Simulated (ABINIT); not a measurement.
# KF (Pm-3m): a self-consistent loop beyond G0W0, cycle by cycle, part 3 of 4

Wanted: G0W0 and self-consistent gaps of KF (Pm-3m), with the cost of the cycles.

ABINIT 10.8.3; LDA and many-body steps on it, plane waves. Known limits of the many-body steps: not at the basis limit; coarse k mesh.

So far. Step 11 (QSGW, cycle 3): Against the cycle before, the gap moves by +0.169 eV.

## (14) QSGW, cycle 4

This step: QSGW on LDA, plane waves, norm-conserving pseudopotentials.

The input, run.abi:

```
acell 3*1.0 Angstrom
rprim 
  3.258955000000 0.000000000000 0.000000000000
  0.000000000000 3.258955000000 0.000000000000
  0.000000000000 0.000000000000 3.258955000000
ntypat 2
znucl 19 9
natom 2
typat 1 2
xred 
  0.000000000000 0.000000000000 0.000000000000
  0.500000000000 0.500000000000 0.500000000000
pp_dirpath "pseudos"
pseudos "K.upf, F.upf"
ecut 36
ngkpt 4 4 4
nshiftk 1
shiftk 0 0 0
kptopt 1
chksymbreak 0
istwfk *1
occopt 1
irdwfk 1
optdriver 4
nband 27
gwcalctyp 28
ecutsigx 36
symsigma 0
nkptgw 10
kptgw 
  0.0000000000 0.0000000000 0.0000000000
  0.2500000000 0.0000000000 0.0000000000
  0.5000000000 0.0000000000 0.0000000000
  0.2500000000 0.2500000000 0.0000000000
  0.5000000000 0.2500000000 0.0000000000
  0.5000000000 0.5000000000 0.0000000000
  0.2500000000 0.2500000000 0.2500000000
  0.5000000000 0.2500000000 0.2500000000
  0.5000000000 0.5000000000 0.2500000000
  0.5000000000 0.5000000000 0.5000000000
bdgw 
  1 14
  1 14
  1 14
  1 14
  1 14
  1 14
  1 14
  1 14
  1 14
  1 14
ecuteps 3.2
irdscr 1
ppmodel 1
irdqps 1
rhoqpmix 0.3
indata_prefix "in"
outdata_prefix "out"
tmpdata_prefix "tmp"
```

Launch:

```bash
$ OMP_NUM_THREADS=1 mpirun -n 4 abinit run.abi > log
```

Output:

```text
.Version 10.8.3 of ABINIT. v10.8.2 released Aug 2026.

 Symmetries : space group Pm -3 m (#221); Bravais cP (primitive cubic)
[... echo of the input left out ...]
== DATASET  1 ==================================================================
-   mpi_nproc: 4, omp_nthreads: 1 (-1 if OMP is not activated)

--- !DatasetInfo
iteration_state: {dtset: 1, }
dimensions: {natom: 2, nkpt: 10, mband: 27, nsppol: 1, nspinor: 1, nspden: 1, mpw: 2469, }
cutoff_energies: {ecut:  36.0, pawecutdg:  -1.0, }
[...]
.  kptgw no:  3; Maximum DeltaE = (   0.171  -0.078) for band index:  2
[...]
.  kptgw no:  9; Maximum DeltaE = (  -0.162   0.002) for band index:  1
.  kptgw no: 10; Maximum DeltaE = (   0.167   0.085) for band index:  2

== END DATASET(S) ==============================================================
================================================================================

 -outvars: echo values of variables after computation  --------
           etotal      0.0000000000E+00
            nband          27
             nkpt          10
          spgroup         221
 [... the other variables as echoed above ...]

 Calculation completed.
```

Run time: 33 s. Hardware: 4 MPI ranks of Arm Neoverse V1, shared host; peak memory 0.85 GiB; 2.2 min of CPU time.

This step gave:

```yaml
quasiparticle_gap_on_the_mesh: 12.10 eV
gap_of_the_density_functional_on_the_mesh: 5.937 eV
k_of_the_valence_top: 0.5, 0.5, 0
k_of_the_conduction_bottom: 0, 0, 0
least_direct_quasiparticle_gap_on_the_computed_points: 12.15 eV
```

Against the cycle before, the gap moves by −0.115 eV.

## (15) Screening, 4×4×4 mesh, 27 bands, screening to 87.1 eV

This step: RPA screening on LDA, plane waves, norm-conserving pseudopotentials.

The input, run.abi:

```
acell 3*1.0 Angstrom
rprim 
  3.258955000000 0.000000000000 0.000000000000
  0.000000000000 3.258955000000 0.000000000000
  0.000000000000 0.000000000000 3.258955000000
ntypat 2
znucl 19 9
natom 2
typat 1 2
xred 
  0.000000000000 0.000000000000 0.000000000000
  0.500000000000 0.500000000000 0.500000000000
pp_dirpath "pseudos"
pseudos "K.upf, F.upf"
ecut 36
ngkpt 4 4 4
nshiftk 1
shiftk 0 0 0
kptopt 1
chksymbreak 0
istwfk *1
occopt 1
irdwfk 1
optdriver 3
nband 27
ecuteps 3.2
inclvkb 2
awtr 1
symchi 1
gwcalctyp 28
mbpt_sciss 6.937 eV
nqptdm 1
qptdm 
  0 0 0
indata_prefix "in"
outdata_prefix "out"
tmpdata_prefix "tmp"
```

Output:

```text
.Version 10.8.3 of ABINIT. v10.8.2 released Aug 2026.

 Symmetries : space group Pm -3 m (#221); Bravais cP (primitive cubic)
[... echo of the input left out ...]
== DATASET  1 ==================================================================
-   mpi_nproc: 4, omp_nthreads: 1 (-1 if OMP is not activated)

--- !DatasetInfo
iteration_state: {dtset: 1, }
dimensions: {natom: 2, nkpt: 10, mband: 27, nsppol: 1, nspinor: 1, nspden: 1, mpw: 2469, }
cutoff_energies: {ecut:  36.0, pawecutdg:  -1.0, }
[...]
[... chi0 elements left out ...]
 For q-point:  0.000010 0.000020 0.000030
  dielectric constant =   1.7408
  dielectric constant without local fields =   1.8571

  Average fulfillment of the sum rule on Im[epsilon] for q-point    1 :     39.24  [%]
[... wings left out ...]
== END DATASET(S) ==============================================================
================================================================================

 -outvars: echo values of variables after computation  --------
           etotal      0.0000000000E+00
            nband          27
             nkpt          10
          spgroup         221
 [... the other variables as echoed above ...]

 Calculation completed.
```

Elapsed: 2.7 s, on 4 MPI ranks; peak memory 0.11 GiB; 11 s of CPU time.

Numbers from this step:

- ε∞ with local fields, on this mesh, along the program's q direction: 1.741
- the same without local fields: 1.857
- plasma frequency: 25.25 eV
- plane waves in the screening matrix: 81

This screening uses the functional's bands under a rigid shift, the mean opening of the cycle before.

## (16) Screening, 4×4×4 mesh, 27 bands, screening to 87.1 eV

This step: RPA screening on LDA from quasiparticle energies and orbitals, plane waves, norm-conserving pseudopotentials.

run.abi: that of step 15 with these lines changed.

```diff
@@ -29,7 +29,15 @@
 symchi 1
+irdqps 1
 gwcalctyp 28
-mbpt_sciss 6.937 eV
-nqptdm 1
+nqptdm 9
 qptdm 
-  0 0 0
+  0.2500000000 0.0000000000 0.0000000000
+  0.5000000000 0.0000000000 0.0000000000
+  0.2500000000 0.2500000000 0.0000000000
+  0.5000000000 0.2500000000 0.0000000000
+  0.5000000000 0.5000000000 0.0000000000
+  0.2500000000 0.2500000000 0.2500000000
+  0.5000000000 0.2500000000 0.2500000000
+  0.5000000000 0.5000000000 0.2500000000
+  0.5000000000 0.5000000000 0.5000000000
 indata_prefix "in"
```

The input, mrgscr.stdin:

```
2
merged
q0_SCR
out_SCR
1
```

Launch:

```bash
$ OMP_NUM_THREADS=1 mpirun -n 4 abinit run.abi > log; mrgscr < mrgscr.stdin
```

Output:

```text
.Version 10.8.3 of ABINIT. v10.8.2 released Aug 2026.

 Symmetries : space group Pm -3 m (#221); Bravais cP (primitive cubic)
[... echo of the input left out ...]
== DATASET  1 ==================================================================
-   mpi_nproc: 4, omp_nthreads: 1 (-1 if OMP is not activated)

--- !DatasetInfo
iteration_state: {dtset: 1, }
dimensions: {natom: 2, nkpt: 10, mband: 27, nsppol: 1, nspinor: 1, nspden: 1, mpw: 2469, }
cutoff_energies: {ecut:  36.0, pawecutdg:  -1.0, }
[...]
q-point number  1        q = ( 0.250000, 0.000000, 0.000000) [r.l.u.]
--------------------------------------------------------------------------------
[... chi0 elements left out ...]
  Average fulfillment of the sum rule on Im[epsilon] for q-point    2 :     66.57  [%]

--------------------------------------------------------------------------------
  q-point number  2        q = ( 0.500000, 0.000000, 0.000000) [r.l.u.]
--------------------------------------------------------------------------------
[... chi0 elements left out ...]
  Average fulfillment of the sum rule on Im[epsilon] for q-point    3 :     55.77  [%]

 [... 7 further q-points ...]
```

It took 4.7 s on 4 MPI ranks; peak memory 0.39 GiB.

Numbers from this step:

```
plasma frequency                    : 25.25 eV
plane waves in the screening matrix : 81
```

This screening reads the quasiparticle levels of the cycle before.

## (17) QSGW, cycle 5

This step: QSGW on LDA, plane waves, norm-conserving pseudopotentials.

run.abi: that of step 16 with these lines changed.

```diff
@@ -23,12 +23,10 @@
 irdwfk 1
-optdriver 3
+optdriver 4
 nband 27
-ecuteps 3.2
-inclvkb 2
-awtr 1
-symchi 1
-irdqps 1
 gwcalctyp 28
-nqptdm 9
-qptdm 
+ecutsigx 36
+symsigma 0
+nkptgw 10
+kptgw 
+  0.0000000000 0.0000000000 0.0000000000
   0.2500000000 0.0000000000 0.0000000000
@@ -42,2 +40,18 @@
   0.5000000000 0.5000000000 0.5000000000
+bdgw 
+  1 14
+  1 14
+  1 14
+  1 14
+  1 14
+  1 14
+  1 14
+  1 14
+  1 14
+  1 14
+ecuteps 3.2
+irdscr 1
+ppmodel 1
+irdqps 1
+rhoqpmix 0.3
 indata_prefix "in"
```

Launch:

```bash
$ OMP_NUM_THREADS=1 mpirun -n 4 abinit run.abi > log
```

Output:

```text
.Version 10.8.3 of ABINIT. v10.8.2 released Aug 2026.

 Symmetries : space group Pm -3 m (#221); Bravais cP (primitive cubic)
[... echo of the input left out ...]
== DATASET  1 ==================================================================
-   mpi_nproc: 4, omp_nthreads: 1 (-1 if OMP is not activated)

--- !DatasetInfo
iteration_state: {dtset: 1, }
dimensions: {natom: 2, nkpt: 10, mband: 27, nsppol: 1, nspinor: 1, nspden: 1, mpw: 2469, }
cutoff_energies: {ecut:  36.0, pawecutdg:  -1.0, }
[...]
.  kptgw no:  3; Maximum DeltaE = (   0.133  -0.093) for band index:  2
[...]
.  kptgw no:  9; Maximum DeltaE = (   0.152  -0.019) for band index:  2
.  kptgw no: 10; Maximum DeltaE = (   0.185   0.104) for band index:  2

== END DATASET(S) ==============================================================
================================================================================

 -outvars: echo values of variables after computation  --------
           etotal      0.0000000000E+00
            nband          27
             nkpt          10
          spgroup         221
 [... the other variables as echoed above ...]

 Calculation completed.
```

Wall time 33 s (4 MPI ranks); peak memory 0.85 GiB; 2.2 min of CPU time.

This step gave:

- quasiparticle gap on the mesh: 11.95 eV
- gap of the density functional on the mesh: 5.937 eV
- k of the valence top: 0.5, 0.5, 0
- k of the conduction bottom: 0, 0, 0
- least direct quasiparticle gap on the computed points: 12.00 eV

Against the cycle before, the gap moves by −0.150 eV.

## (18) Screening, 4×4×4 mesh, 27 bands, screening to 87.1 eV

This step: RPA screening on LDA, plane waves, norm-conserving pseudopotentials.

The input, run.abi:

```
acell 3*1.0 Angstrom
rprim 
  3.258955000000 0.000000000000 0.000000000000
  0.000000000000 3.258955000000 0.000000000000
  0.000000000000 0.000000000000 3.258955000000
ntypat 2
znucl 19 9
natom 2
typat 1 2
xred 
  0.000000000000 0.000000000000 0.000000000000
  0.500000000000 0.500000000000 0.500000000000
pp_dirpath "pseudos"
pseudos "K.upf, F.upf"
ecut 36
ngkpt 4 4 4
nshiftk 1
shiftk 0 0 0
kptopt 1
chksymbreak 0
istwfk *1
occopt 1
irdwfk 1
optdriver 3
nband 27
ecuteps 3.2
inclvkb 2
awtr 1
symchi 1
gwcalctyp 28
mbpt_sciss 6.802 eV
nqptdm 1
qptdm 
  0 0 0
indata_prefix "in"
outdata_prefix "out"
tmpdata_prefix "tmp"
```

Output:

```text
.Version 10.8.3 of ABINIT. v10.8.2 released Aug 2026.

 Symmetries : space group Pm -3 m (#221); Bravais cP (primitive cubic)
[... echo of the input left out ...]
== DATASET  1 ==================================================================
-   mpi_nproc: 4, omp_nthreads: 1 (-1 if OMP is not activated)

--- !DatasetInfo
iteration_state: {dtset: 1, }
dimensions: {natom: 2, nkpt: 10, mband: 27, nsppol: 1, nspinor: 1, nspden: 1, mpw: 2469, }
cutoff_energies: {ecut:  36.0, pawecutdg:  -1.0, }
[...]
[... chi0 elements left out ...]
 For q-point:  0.000010 0.000020 0.000030
  dielectric constant =   1.7451
  dielectric constant without local fields =   1.8624

  Average fulfillment of the sum rule on Im[epsilon] for q-point    1 :     39.08  [%]
[... wings left out ...]
== END DATASET(S) ==============================================================
================================================================================

 -outvars: echo values of variables after computation  --------
           etotal      0.0000000000E+00
            nband          27
             nkpt          10
          spgroup         221
 [... the other variables as echoed above ...]

 Calculation completed.
```

Elapsed: 2.7 s, on 4 MPI ranks; peak memory 0.11 GiB; 11 s of CPU time.

Numbers from this step:

| Quantity | Value |
| --- | --- |
| ε∞ with local fields, on this mesh, along the program's q direction | 1.745 |
| the same without local fields | 1.862 |
| plasma frequency | 25.25 eV |
| plane waves in the screening matrix | 81 |

This screening uses the functional's bands under a rigid shift, the mean opening of the cycle before.

## (19) Screening, 4×4×4 mesh, 27 bands, screening to 87.1 eV

This step: RPA screening on LDA from quasiparticle energies and orbitals, plane waves, norm-conserving pseudopotentials.

run.abi: that of step 18 with these lines changed.

```diff
@@ -29,7 +29,15 @@
 symchi 1
+irdqps 1
 gwcalctyp 28
-mbpt_sciss 6.802 eV
-nqptdm 1
+nqptdm 9
 qptdm 
-  0 0 0
+  0.2500000000 0.0000000000 0.0000000000
+  0.5000000000 0.0000000000 0.0000000000
+  0.2500000000 0.2500000000 0.0000000000
+  0.5000000000 0.2500000000 0.0000000000
+  0.5000000000 0.5000000000 0.0000000000
+  0.2500000000 0.2500000000 0.2500000000
+  0.5000000000 0.2500000000 0.2500000000
+  0.5000000000 0.5000000000 0.2500000000
+  0.5000000000 0.5000000000 0.5000000000
 indata_prefix "in"
```

mrgscr.stdin is that of step 16.

Launch:

```bash
$ OMP_NUM_THREADS=1 mpirun -n 4 abinit run.abi > log; mrgscr < mrgscr.stdin
```

Output:

```text
.Version 10.8.3 of ABINIT. v10.8.2 released Aug 2026.

 Symmetries : space group Pm -3 m (#221); Bravais cP (primitive cubic)
[... echo of the input left out ...]
== DATASET  1 ==================================================================
-   mpi_nproc: 4, omp_nthreads: 1 (-1 if OMP is not activated)

--- !DatasetInfo
iteration_state: {dtset: 1, }
dimensions: {natom: 2, nkpt: 10, mband: 27, nsppol: 1, nspinor: 1, nspden: 1, mpw: 2469, }
cutoff_energies: {ecut:  36.0, pawecutdg:  -1.0, }
[...]
q-point number  1        q = ( 0.250000, 0.000000, 0.000000) [r.l.u.]
--------------------------------------------------------------------------------
[... chi0 elements left out ...]
  Average fulfillment of the sum rule on Im[epsilon] for q-point    2 :     66.64  [%]

--------------------------------------------------------------------------------
  q-point number  2        q = ( 0.500000, 0.000000, 0.000000) [r.l.u.]
--------------------------------------------------------------------------------
[... chi0 elements left out ...]
  Average fulfillment of the sum rule on Im[epsilon] for q-point    3 :     55.83  [%]

 [... 7 further q-points ...]
```

Run time: 4.8 s. Hardware: 4 MPI ranks; peak memory 0.39 GiB; 19 s of CPU time.

Numbers from this step:

```yaml
plasma_frequency: 25.25 eV
plane_waves_in_the_screening_matrix: 81
```

This screening reads the quasiparticle levels of the cycle before.

## (20) QSGW, cycle 6

This step: QSGW on LDA, plane waves, norm-conserving pseudopotentials.

run.abi: that of step 19 with these lines changed.

```diff
@@ -23,12 +23,10 @@
 irdwfk 1
-optdriver 3
+optdriver 4
 nband 27
-ecuteps 3.2
-inclvkb 2
-awtr 1
-symchi 1
-irdqps 1
 gwcalctyp 28
-nqptdm 9
-qptdm 
+ecutsigx 36
+symsigma 0
+nkptgw 10
+kptgw 
+  0.0000000000 0.0000000000 0.0000000000
   0.2500000000 0.0000000000 0.0000000000
@@ -42,2 +40,18 @@
   0.5000000000 0.5000000000 0.5000000000
+bdgw 
+  1 14
+  1 14
+  1 14
+  1 14
+  1 14
+  1 14
+  1 14
+  1 14
+  1 14
+  1 14
+ecuteps 3.2
+irdscr 1
+ppmodel 1
+irdqps 1
+rhoqpmix 0.3
 indata_prefix "in"
```

Launch:

```bash
$ OMP_NUM_THREADS=1 mpirun -n 4 abinit run.abi > log
```

Output:

```text
.Version 10.8.3 of ABINIT. v10.8.2 released Aug 2026.

 Symmetries : space group Pm -3 m (#221); Bravais cP (primitive cubic)
[... echo of the input left out ...]
== DATASET  1 ==================================================================
-   mpi_nproc: 4, omp_nthreads: 1 (-1 if OMP is not activated)

--- !DatasetInfo
iteration_state: {dtset: 1, }
dimensions: {natom: 2, nkpt: 10, mband: 27, nsppol: 1, nspinor: 1, nspden: 1, mpw: 2469, }
cutoff_energies: {ecut:  36.0, pawecutdg:  -1.0, }
[...]
.  kptgw no:  3; Maximum DeltaE = (   0.155  -0.192) for band index:  2
[...]
.  kptgw no:  9; Maximum DeltaE = (   0.109  -0.044) for band index:  2
.  kptgw no: 10; Maximum DeltaE = (   0.101   0.097) for band index:  2

== END DATASET(S) ==============================================================
================================================================================

 -outvars: echo values of variables after computation  --------
           etotal      0.0000000000E+00
            nband          27
             nkpt          10
          spgroup         221
 [... the other variables as echoed above ...]

 Calculation completed.
```

Wall time 34 s (4 MPI ranks); peak memory 0.85 GiB.

Numbers from this step:

```
quasiparticle gap on the mesh                         : 11.85 eV
gap of the density functional on the mesh             : 5.937 eV
k of the valence top                                  : 0.5, 0.5, 0
k of the conduction bottom                            : 0, 0, 0
least direct quasiparticle gap on the computed points : 11.90 eV
```

Against the cycle before, the gap moves by −0.100 eV.

## (21) Screening, 4×4×4 mesh, 27 bands, screening to 87.1 eV

This step: RPA screening on LDA, plane waves, norm-conserving pseudopotentials.

The input, run.abi:

```
acell 3*1.0 Angstrom
rprim 
  3.258955000000 0.000000000000 0.000000000000
  0.000000000000 3.258955000000 0.000000000000
  0.000000000000 0.000000000000 3.258955000000
ntypat 2
znucl 19 9
natom 2
typat 1 2
xred 
  0.000000000000 0.000000000000 0.000000000000
  0.500000000000 0.500000000000 0.500000000000
pp_dirpath "pseudos"
pseudos "K.upf, F.upf"
ecut 36
ngkpt 4 4 4
nshiftk 1
shiftk 0 0 0
kptopt 1
chksymbreak 0
istwfk *1
occopt 1
irdwfk 1
optdriver 3
nband 27
ecuteps 3.2
inclvkb 2
awtr 1
symchi 1
gwcalctyp 28
mbpt_sciss 6.715 eV
nqptdm 1
qptdm 
  0 0 0
indata_prefix "in"
outdata_prefix "out"
tmpdata_prefix "tmp"
```

Output:

```text
.Version 10.8.3 of ABINIT. v10.8.2 released Aug 2026.

 Symmetries : space group Pm -3 m (#221); Bravais cP (primitive cubic)
[... echo of the input left out ...]
== DATASET  1 ==================================================================
-   mpi_nproc: 4, omp_nthreads: 1 (-1 if OMP is not activated)

--- !DatasetInfo
iteration_state: {dtset: 1, }
dimensions: {natom: 2, nkpt: 10, mband: 27, nsppol: 1, nspinor: 1, nspden: 1, mpw: 2469, }
cutoff_energies: {ecut:  36.0, pawecutdg:  -1.0, }
[...]
[... chi0 elements left out ...]
 For q-point:  0.000010 0.000020 0.000030
  dielectric constant =   1.7479
  dielectric constant without local fields =   1.8659

  Average fulfillment of the sum rule on Im[epsilon] for q-point    1 :     38.98  [%]
[... wings left out ...]
== END DATASET(S) ==============================================================
================================================================================

 -outvars: echo values of variables after computation  --------
           etotal      0.0000000000E+00
            nband          27
             nkpt          10
          spgroup         221
 [... the other variables as echoed above ...]

 Calculation completed.
```

Wall time 2.8 s (4 MPI ranks); peak memory 0.11 GiB; 11 s of CPU time.

Numbers from this step:

```yaml
eps_infinity_with_local_fields_on_this_mesh_along_the_program_s_q_direction: 1.748
the_same_without_local_fields: 1.866
plasma_frequency: 25.25 eV
plane_waves_in_the_screening_matrix: 81
```

This screening uses the functional's bands under a rigid shift, the mean opening of the cycle before.

## (22) Screening, 4×4×4 mesh, 27 bands, screening to 87.1 eV

This step: RPA screening on LDA from quasiparticle energies and orbitals, plane waves, norm-conserving pseudopotentials.

run.abi: that of step 21 with these lines changed.

```diff
@@ -29,7 +29,15 @@
 symchi 1
+irdqps 1
 gwcalctyp 28
-mbpt_sciss 6.715 eV
-nqptdm 1
+nqptdm 9
 qptdm 
-  0 0 0
+  0.2500000000 0.0000000000 0.0000000000
+  0.5000000000 0.0000000000 0.0000000000
+  0.2500000000 0.2500000000 0.0000000000
+  0.5000000000 0.2500000000 0.0000000000
+  0.5000000000 0.5000000000 0.0000000000
+  0.2500000000 0.2500000000 0.2500000000
+  0.5000000000 0.2500000000 0.2500000000
+  0.5000000000 0.5000000000 0.2500000000
+  0.5000000000 0.5000000000 0.5000000000
 indata_prefix "in"
```

mrgscr.stdin is that of step 19.

Launch:

```bash
$ OMP_NUM_THREADS=1 mpirun -n 4 abinit run.abi > log; mrgscr < mrgscr.stdin
```

Output:

```text
.Version 10.8.3 of ABINIT. v10.8.2 released Aug 2026.

 Symmetries : space group Pm -3 m (#221); Bravais cP (primitive cubic)
[... echo of the input left out ...]
== DATASET  1 ==================================================================
-   mpi_nproc: 4, omp_nthreads: 1 (-1 if OMP is not activated)

--- !DatasetInfo
iteration_state: {dtset: 1, }
dimensions: {natom: 2, nkpt: 10, mband: 27, nsppol: 1, nspinor: 1, nspden: 1, mpw: 2469, }
cutoff_energies: {ecut:  36.0, pawecutdg:  -1.0, }
[...]
q-point number  1        q = ( 0.250000, 0.000000, 0.000000) [r.l.u.]
--------------------------------------------------------------------------------
[... chi0 elements left out ...]
  Average fulfillment of the sum rule on Im[epsilon] for q-point    2 :     66.67  [%]

--------------------------------------------------------------------------------
  q-point number  2        q = ( 0.500000, 0.000000, 0.000000) [r.l.u.]
--------------------------------------------------------------------------------
[... chi0 elements left out ...]
  Average fulfillment of the sum rule on Im[epsilon] for q-point    3 :     55.86  [%]

 [... 7 further q-points ...]
```

Wall time 5 s (4 MPI ranks); peak memory 0.39 GiB.

This step gave:

* plasma frequency: 25.25 eV
* plane waves in the screening matrix: 81

This screening reads the quasiparticle levels of the cycle before.

(Part 3 of 4 ends here.)

[Paths, hosts, dates, memory and timing lines, banners, echoed tables and standing remarks are left out of the program output.]

[Logs are printed without paths, hosts, clocks, repeated set-up lines and the standing remarks that a program may print on its own settings, such as how far it seeks lower states.]

[Runs of the session that timed out or met a known fault of the program may be left out.]

[Hosts, paths, dates, database ids (printed as entryN), source tags and the programs' standing remarks are cut or masked in the printed files.]

[G0W0 gaps are taken among the corrected bands and points alone; a level outside them can change the order at an edge.]

[Where the unnamed code stands beside ABINIT at settings called matched, ABINIT's density can come from a denser mesh and the files from another edition; pairs whose starting gaps differed by over 0.03 eV were left out, so agreement reads better than it is.]
